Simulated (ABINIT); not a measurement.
**ZnSe (Stilleite): changed settings of a GW run in ABINIT**

What do changed inputs do to GW on ZnSe (Stilleite)?

Calculated with ABINIT 10.8.3; PBE and many-body steps on it, plane waves.

**1. The structure**

The structure is cubic, space group F-43m (No. 216). The conventional cell has a = 5.668 Å, b = 5.668 Å, c = 5.668 Å, α = 90.00°, β = 90.00°, γ = 90.00°. Zn has 4 Se at 2.45 Å nearest. Nearest to Se lie 4 Zn at 2.45 Å. Farther neighbours and most contacts between anions are not listed.

Coordinates:

```cif
data_structure
_symmetry_space_group_name_H-M 'F-43m'
_symmetry_Int_Tables_number 216
_cell_length_a 5.6676
_cell_length_b 5.6676
_cell_length_c 5.6676
_cell_angle_alpha 90.000
_cell_angle_beta 90.000
_cell_angle_gamma 90.000
_cell_volume 182.05
loop_
_atom_site_label
_atom_site_type_symbol
_atom_site_symmetry_multiplicity
_atom_site_Wyckoff_symbol
_atom_site_fract_x
_atom_site_fract_y
_atom_site_fract_z
_atom_site_occupancy
Zn1 Zn 4 a 0.00000 0.00000 0.00000 1
Se1 Se 4 d 0.25000 0.25000 0.75000 1
```

The cell and positions come from the Crystallography Open Database and are kept as given unless a step says otherwise.

**2. Screening, 4×4×4 mesh, 82 bands, screening to 136.1 eV**

This step: ABINIT 10.8.3; RPA screening on PBE, plane waves, norm-conserving pseudopotentials.

The RPA dielectric matrix is built and inverted for each q.

run.abi

```
acell 3*1.0 Angstrom
rprim 
  -0.000000000000 2.833800000000 2.833800000000
  2.833800000000 0.000000000000 2.833800000000
  2.833800000000 2.833800000000 -0.000000000000
ntypat 2
znucl 30 34
natom 2
typat 1 2
xred 
  0.000000000000 0.000000000000 0.000000000000
  0.250000000000 0.250000000000 0.250000000000
pp_dirpath "pseudos"
pseudos "Zn.upf, Se.upf"
ecut 48
ngkpt 4 4 4
nshiftk 1
shiftk 0 0 0
kptopt 1
chksymbreak 0
istwfk *1
occopt 1
irdwfk 1
optdriver 3
nband 82
ecuteps 5
inclvkb 2
awtr 1
symchi 1
indata_prefix "in"
outdata_prefix "out"
tmpdata_prefix "tmp"
```

Started as:

```sh
OMP_NUM_THREADS=1 mpirun -n 4 abinit run.abi > log
```

The program printed:

```text
.Version 10.8.3 of ABINIT. v10.8.2 released Aug 2026.

 Symmetries : space group F-4 3 m (#216); Bravais cF (face-center cubic)
[... echo of the input left out ...]
== DATASET  1 ==================================================================
-   mpi_nproc: 4, omp_nthreads: 1 (-1 if OMP is not activated)

--- !DatasetInfo
iteration_state: {dtset: 1, }
dimensions: {natom: 2, nkpt: 8, mband: 82, nsppol: 1, nspinor: 1, nspden: 1, mpw: 4910, }
cutoff_energies: {ecut:  48.0, pawecutdg:  -1.0, }
electrons: {nelect:   4.40000000E+01, charge:   0.00000000E+00, occopt:   1.00000000E+00, tsmear:   1.00000000E-02, }

 SCREENING: Calculation of the susceptibility and dielectric matrices

 Based on a program developped by R.W. Godby, V. Olevano, G. Onida, and L. Reining.
 Incorporated in ABINIT by V. Olevano, G.-M. Rignanese, and M. Torrent.
.Using double precision arithmetic ; gwpc =  8

[... cell and pseudopotentials left out ...]
--------------------------------------------------------------------------------

 ==== K-mesh for the wavefunctions ====
 Number of points in the irreducible wedge :     8
[... list of points left out ...]
 Together with 24 symmetry operations and time-reversal symmetry
 yields    64 points in the full Brillouin Zone.

 ==== Q-mesh for the screening function ====
 Number of points in the irreducible wedge :     8
[... list of points left out ...]
 Together with 24 symmetry operations and time-reversal symmetry
 yields    64 points in the full Brillouin Zone.

 setmesh: FFT mesh size selected  =    32x   32x   32
          total number of points  =        32768

 vcoul_init : cutoff-mode = AUXILIARY_FUNCTION
 q-points for optical limit:   1
     1)      0.000010    0.000020    0.000030

- screening: taking advantage of time-reversal symmetry
- Maximum band index for partially occupied states nbvw = 22
- Remaining bands to be divided among processors   nbcw = 60
- Number of bands treated by each node ~15

 Number of electrons calculated from density =   44.0000; Expected =   44.0000
 average of density, n =  0.143258
 r_s =    1.1856
 omega_plasma =   36.5103 [eV]

 calculating chi0 at frequencies [eV] :
  1    0.000000E+00    0.000000E+00
  2    0.000000E+00    3.651025E+01

--------------------------------------------------------------------------------
  q-point number  1        q = ( 0.000000, 0.000000, 0.000000) [r.l.u.]
--------------------------------------------------------------------------------
[... chi0 elements left out ...]
 For q-point:  0.000010 0.000020 0.000030
  dielectric constant =  13.4938
  dielectric constant without local fields =  14.4574

  Average fulfillment of the sum rule on Im[epsilon] for q-point    1 :     27.95  [%]
[... wings left out ...]
  q-point number  2        q = ( 0.250000, 0.000000, 0.000000) [r.l.u.]
--------------------------------------------------------------------------------
[... chi0 elements left out ...]
  Average fulfillment of the sum rule on Im[epsilon] for q-point    2 :     33.98  [%]

 [... 6 further q-points ...]
```

The job ended after 36 s (4 MPI ranks of Intel Xeon Platinum 8488C (Sapphire Rapids), shared host; peak memory 1.1 GiB).

This step gave:

* ε∞ with local fields, on this mesh, along the program's q direction: 13.49
* the same without local fields: 14.46
* plasma frequency: 36.51 eV
* plane waves in the screening matrix: 169

Local fields lower ε∞ by 7 %. On a Γ-centred mesh this coarse the value itself is usually too large, while a short band sum pulls it down.

**3. Base**

The self-energy is evaluated for the states that the input lists, and the levels follow from it, in one-shot runs by the linearised quasiparticle equation.

This step: G0W0 on PBE, plane waves, norm-conserving pseudopotentials.

run.abi: that of step 2 with these lines changed.

```diff
@@ -23,8 +23,15 @@
 irdwfk 1
-optdriver 3
+optdriver 4
 nband 82
+gwcalctyp 0
+ecutsigx 48
+symsigma 1
+nkptgw 1
+kptgw 
+  0.0000000000 0.0000000000 0.0000000000
+bdgw 
+  20 26
 ecuteps 5
-inclvkb 2
-awtr 1
-symchi 1
+irdscr 1
+ppmodel 1
 indata_prefix "in"
```

The program printed:

```text
.Version 10.8.3 of ABINIT. v10.8.2 released Aug 2026.

 Symmetries : space group F-4 3 m (#216); Bravais cF (face-center cubic)
[... echo of the input left out ...]
== DATASET  1 ==================================================================
-   mpi_nproc: 4, omp_nthreads: 1 (-1 if OMP is not activated)

--- !DatasetInfo
iteration_state: {dtset: 1, }
dimensions: {natom: 2, nkpt: 8, mband: 82, nsppol: 1, nspinor: 1, nspden: 1, mpw: 4910, }
cutoff_energies: {ecut:  48.0, pawecutdg:  -1.0, }
electrons: {nelect:   4.40000000E+01, charge:   0.00000000E+00, occopt:   1.00000000E+00, tsmear:   1.00000000E-02, }

 SIGMA: Calculation of the GW corrections

 Based on a program developped by R.W. Godby, V. Olevano, G. Onida, and L. Reining.
 Incorporated in ABINIT by V. Olevano, G.-M. Rignanese, and M. Torrent.
.Using double precision arithmetic ; gwpc =  8

[... cell and pseudopotentials left out ...]
--------------------------------------------------------------------------------

 ==== K-mesh for the wavefunctions ====
 Number of points in the irreducible wedge :     8
[... list of points left out ...]
 Together with 24 symmetry operations and time-reversal symmetry
 yields    64 points in the full Brillouin Zone.

 ==== Q-mesh for screening function ====
 Number of points in the irreducible wedge :     8
[... list of points left out ...]
 Together with 24 symmetry operations and time-reversal symmetry
 yields    64 points in the full Brillouin Zone.

 vcoul_init : cutoff-mode = AUXILIARY_FUNCTION
 q-points for optical limit:   1
     1)      0.000010    0.000020    0.000030
 setmesh: FFT mesh size selected  =    48x   48x   48
          total number of points  =       110592

 Number of electrons calculated from density =   44.0000; Expected =   44.0000
 average of density, n =  0.143258
 r_s =    1.1856
 omega_plasma =   36.5103 [eV]

 === KS Band Gaps ===
  >>>> For spin  1
   Minimum direct gap =   1.2885 [eV], located at k-point      :   0.0000  0.0000  0.0000
   Fundamental gap    =   1.2885 [eV], Top of valence bands at :   0.0000  0.0000  0.0000
                                       Bottom of conduction at :   0.0000  0.0000  0.0000
 SIGMA fundamental parameters:
 PLASMON POLE MODEL  1
 number of plane-waves for SigmaX                 4909
 number of plane-waves for SigmaC and W            169
 number of plane-waves for wavefunctions          4909
 number of bands                                    82
 number of independent spin polarizations            1
 number of spinorial components                      1
 number of k-points in IBZ                           8
 number of q-points in IBZ                           8
 number of symmetry operations                      24
 number of k-points in BZ                           64
 number of q-points in BZ                           64
 number of frequencies for dSigma/dE                 9
 frequency step for dSigma/dE [eV]                0.25
 number of omega for Sigma on real axis              0
 max omega for Sigma on real axis  [eV]           0.00
 zcut for avoiding poles [eV]                     0.10

 EPSILON^-1 parameters (SCR file):
 dimension of the eps^-1 matrix on file            169
 dimension of the eps^-1 matrix used               169
 number of plane-waves for wavefunctions          4909
 number of bands                                    82
 number of q-points in IBZ                           8
 number of frequencies                               2
 number of real frequencies                          1
 number of imag frequencies                          1

 matrix elements of self-energy operator (all in [eV])

 Perturbative Calculation

--- !SelfEnergy_ee
iteration_state: {dtset: 1, }
kpoint     : [   0.000,    0.000,    0.000, ]
spin       : 1
KS_gap     :    1.289
QP_gap     :    2.013
Delta_QP_KS:    0.724
data: !SigmaeeData |
     Band     E0 <VxcDFT>   SigX SigC(E0)      Z dSigC/dE  Sig(E)    E-E0       E
       20   4.164 -17.093 -19.827   2.221   0.799  -0.252 -17.503  -0.410   3.754
       21   4.164 -17.093 -19.827   2.221   0.799  -0.252 -17.503  -0.410   3.754
       22   4.164 -17.093 -19.827   2.221   0.799  -0.252 -17.503  -0.410   3.754
       23   5.453 -12.787  -8.817  -3.585   0.817  -0.225 -12.473   0.314   5.767
       24   9.979 -11.028  -6.246  -4.189   0.814  -0.229 -10.546   0.483  10.461
       25   9.979 -11.028  -6.246  -4.189   0.814  -0.229 -10.546   0.483  10.461
       26   9.979 -11.028  -6.246  -4.189   0.814  -0.229 -10.546   0.483  10.461

== END DATASET(S) ==============================================================
================================================================================

 -outvars: echo values of variables after computation  --------
           etotal      0.0000000000E+00
            nband          82
             nkpt           8
          spgroup         216
 [... the other variables as echoed above ...]

 Calculation completed.
```

Run time: 5.4 s. Hardware: 4 MPI ranks; peak memory 0.99 GiB.

Numbers from this step:

```yaml
g0w0_gap_on_the_points_computed: 2.013 eV
starting_gap_on_the_mesh: 1.288 eV
k_of_the_valence_top: 0, 0, 0
k_of_the_conduction_bottom: 0, 0, 0
z_at_the_valence_top: 0.799
z_at_the_conduction_bottom: 0.817
least_direct_g0w0_gap_on_the_computed_points: 2.013 eV
```

The gap on the mesh goes from 1.29 eV to 2.01 eV, a correction of +0.72 eV.

**4. Broadening of the poles**

run.abi: that of step 3 with these lines changed.

```diff
@@ -36,2 +36,3 @@
 ppmodel 1
+zcut 0.01 eV
 indata_prefix "in"
```

The program printed:

```text
.Version 10.8.3 of ABINIT. v10.8.2 released Aug 2026.

 Symmetries : space group F-4 3 m (#216); Bravais cF (face-center cubic)
[... echo of the input left out ...]
== DATASET  1 ==================================================================
-   mpi_nproc: 4, omp_nthreads: 1 (-1 if OMP is not activated)

--- !DatasetInfo
iteration_state: {dtset: 1, }
dimensions: {natom: 2, nkpt: 8, mband: 82, nsppol: 1, nspinor: 1, nspden: 1, mpw: 4910, }
cutoff_energies: {ecut:  48.0, pawecutdg:  -1.0, }
electrons: {nelect:   4.40000000E+01, charge:   0.00000000E+00, occopt:   1.00000000E+00, tsmear:   1.00000000E-02, }

 SIGMA: Calculation of the GW corrections

 Based on a program developped by R.W. Godby, V. Olevano, G. Onida, and L. Reining.
 Incorporated in ABINIT by V. Olevano, G.-M. Rignanese, and M. Torrent.
.Using double precision arithmetic ; gwpc =  8

[... cell and pseudopotentials left out ...]
--------------------------------------------------------------------------------

 ==== K-mesh for the wavefunctions ====
 Number of points in the irreducible wedge :     8
[... list of points left out ...]
 Together with 24 symmetry operations and time-reversal symmetry
 yields    64 points in the full Brillouin Zone.

 ==== Q-mesh for screening function ====
 Number of points in the irreducible wedge :     8
[... list of points left out ...]
 Together with 24 symmetry operations and time-reversal symmetry
 yields    64 points in the full Brillouin Zone.

 vcoul_init : cutoff-mode = AUXILIARY_FUNCTION
 q-points for optical limit:   1
     1)      0.000010    0.000020    0.000030
 setmesh: FFT mesh size selected  =    48x   48x   48
          total number of points  =       110592

 Number of electrons calculated from density =   44.0000; Expected =   44.0000
[...]
number of q-points in BZ                           64
 number of frequencies for dSigma/dE                 9
 frequency step for dSigma/dE [eV]                0.25
 number of omega for Sigma on real axis              0
 max omega for Sigma on real axis  [eV]           0.00
 zcut for avoiding poles [eV]                     0.01

 EPSILON^-1 parameters (SCR file):
 dimension of the eps^-1 matrix on file            169
 dimension of the eps^-1 matrix used               169
 number of plane-waves for wavefunctions          4909
 number of bands                                    82
 number of q-points in IBZ                           8
 number of frequencies                               2
 number of real frequencies                          1
 number of imag frequencies                          1

 matrix elements of self-energy operator (all in [eV])

 Perturbative Calculation

--- !SelfEnergy_ee
iteration_state: {dtset: 1, }
kpoint     : [   0.000,    0.000,    0.000, ]
spin       : 1
KS_gap     :    1.289
QP_gap     :    2.013
Delta_QP_KS:    0.724
data: !SigmaeeData |
     Band     E0 <VxcDFT>   SigX SigC(E0)      Z dSigC/dE  Sig(E)    E-E0       E
       20   4.164 -17.093 -19.827   2.221   0.799  -0.252 -17.503  -0.410   3.754
       21   4.164 -17.093 -19.827   2.221   0.799  -0.252 -17.503  -0.410   3.754
       22   4.164 -17.093 -19.827   2.221   0.799  -0.252 -17.503  -0.410   3.754
       23   5.453 -12.787  -8.817  -3.585   0.817  -0.225 -12.473   0.314   5.767
       24   9.979 -11.028  -6.246  -4.190   0.815  -0.228 -10.546   0.482  10.461
       25   9.979 -11.028  -6.246  -4.190   0.815  -0.228 -10.546   0.482  10.461
       26   9.979 -11.028  -6.246  -4.190   0.815  -0.228 -10.546   0.482  10.461

== END DATASET(S) ==============================================================
================================================================================

 -outvars: echo values of variables after computation  --------
           etotal      0.0000000000E+00
            nband          82
             nkpt           8
          spgroup         216
 [... the other variables as echoed above ...]

 Calculation completed.
```

The job ended after 6.5 s (4 MPI ranks; peak memory 0.81 GiB; 24 s of CPU time).

Numbers from this step:

* G0W0 gap on the points computed: 2.013 eV
* starting gap on the mesh: 1.288 eV
* k of the valence top: 0, 0, 0
* k of the conduction bottom: 0, 0, 0
* Z at the valence top: 0.799
* Z at the conduction bottom: 0.817
* least direct G0W0 gap on the computed points: 2.013 eV

Against G0W0 in ABINIT (4×4×4 mesh, 82 bands, screening to 136.1 eV, Godby-Needs plasmon pole), the gap moves by +0.000 eV.

**5. Smaller part of the screening matrix**

run.abi: that of step 4 with these lines changed.

```diff
@@ -33,6 +33,5 @@
   20 26
-ecuteps 5
+ecuteps 2.5
 irdscr 1
 ppmodel 1
-zcut 0.01 eV
 indata_prefix "in"
```

The program printed:

```text
.Version 10.8.3 of ABINIT. v10.8.2 released Aug 2026.

 Symmetries : space group F-4 3 m (#216); Bravais cF (face-center cubic)
[... echo of the input left out ...]
== DATASET  1 ==================================================================
-   mpi_nproc: 4, omp_nthreads: 1 (-1 if OMP is not activated)

--- !DatasetInfo
iteration_state: {dtset: 1, }
dimensions: {natom: 2, nkpt: 8, mband: 82, nsppol: 1, nspinor: 1, nspden: 1, mpw: 4910, }
cutoff_energies: {ecut:  48.0, pawecutdg:  -1.0, }
electrons: {nelect:   4.40000000E+01, charge:   0.00000000E+00, occopt:   1.00000000E+00, tsmear:   1.00000000E-02, }

 SIGMA: Calculation of the GW corrections

 Based on a program developped by R.W. Godby, V. Olevano, G. Onida, and L. Reining.
 Incorporated in ABINIT by V. Olevano, G.-M. Rignanese, and M. Torrent.
.Using double precision arithmetic ; gwpc =  8

[... cell and pseudopotentials left out ...]
--------------------------------------------------------------------------------

 ==== K-mesh for the wavefunctions ====
 Number of points in the irreducible wedge :     8
[... list of points left out ...]
 Together with 24 symmetry operations and time-reversal symmetry
 yields    64 points in the full Brillouin Zone.

 ==== Q-mesh for screening function ====
 Number of points in the irreducible wedge :     8
[... list of points left out ...]
 Together with 24 symmetry operations and time-reversal symmetry
 yields    64 points in the full Brillouin Zone.

 vcoul_init : cutoff-mode = AUXILIARY_FUNCTION
 q-points for optical limit:   1
     1)      0.000010    0.000020    0.000030
 setmesh: FFT mesh size selected  =    48x   48x   48
          total number of points  =       110592

 Number of electrons calculated from density =   44.0000; Expected =   44.0000
[...]
number of q-points in BZ                           64
 number of frequencies for dSigma/dE                 9
 frequency step for dSigma/dE [eV]                0.25
 number of omega for Sigma on real axis              0
 max omega for Sigma on real axis  [eV]           0.00
 zcut for avoiding poles [eV]                     0.10

 EPSILON^-1 parameters (SCR file):
 dimension of the eps^-1 matrix on file            169
 dimension of the eps^-1 matrix used                59
 number of plane-waves for wavefunctions          4909
 number of bands                                    82
 number of q-points in IBZ                           8
 number of frequencies                               2
 number of real frequencies                          1
 number of imag frequencies                          1

 matrix elements of self-energy operator (all in [eV])

 Perturbative Calculation

--- !SelfEnergy_ee
iteration_state: {dtset: 1, }
kpoint     : [   0.000,    0.000,    0.000, ]
spin       : 1
KS_gap     :    1.289
QP_gap     :    2.003
Delta_QP_KS:    0.714
data: !SigmaeeData |
     Band     E0 <VxcDFT>   SigX SigC(E0)      Z dSigC/dE  Sig(E)    E-E0       E
       20   4.164 -17.093 -19.827   2.252   0.803  -0.245 -17.480  -0.387   3.777
       21   4.164 -17.093 -19.827   2.252   0.803  -0.245 -17.480  -0.387   3.777
       22   4.164 -17.093 -19.827   2.252   0.803  -0.245 -17.480  -0.387   3.777
       23   5.453 -12.787  -8.817  -3.571   0.818  -0.223 -12.461   0.327   5.780
       24   9.979 -11.028  -6.246  -4.190   0.814  -0.228 -10.546   0.482  10.461
       25   9.979 -11.028  -6.246  -4.190   0.814  -0.228 -10.546   0.482  10.461
       26   9.979 -11.028  -6.246  -4.190   0.814  -0.228 -10.546   0.482  10.461

== END DATASET(S) ==============================================================
================================================================================

 -outvars: echo values of variables after computation  --------
           etotal      0.0000000000E+00
            nband          82
             nkpt           8
          spgroup         216
 [... the other variables as echoed above ...]

 Calculation completed.
```

The job ended after 5.5 s (4 MPI ranks; peak memory 0.24 GiB; 21 s of CPU time).

This step gave:

| Item | Value |
| --- | --- |
| G0W0 gap on the points computed | 2.003 eV |
| starting gap on the mesh | 1.288 eV |
| k of the valence top | 0, 0, 0 |
| k of the conduction bottom | 0, 0, 0 |
| Z at the valence top | 0.803 |
| Z at the conduction bottom | 0.818 |
| least direct G0W0 gap on the computed points | 2.003 eV |

(Continued in part 2 of 2.)

[Paths, hosts, dates, memory and timing lines, banners, echoed tables and standing remarks are left out of the program output.]

[Logs are printed without paths, hosts, clocks, repeated set-up lines and the standing remarks that a program may print on its own settings, such as how far it seeks lower states.]

[Runs of the session that timed out or met a known fault of the program may be left out.]

[Hosts, paths, dates, database ids (printed as entryN), source tags and the programs' standing remarks are cut or masked in the printed files.]

[G0W0 gaps are taken among the corrected bands and points alone; a level outside them can change the order at an edge.]

[Where the unnamed code stands beside ABINIT at settings called matched, ABINIT's density can come from a denser mesh and the files from another edition; pairs whose starting gaps differed by over 0.03 eV were left out, so agreement reads better than it is.]
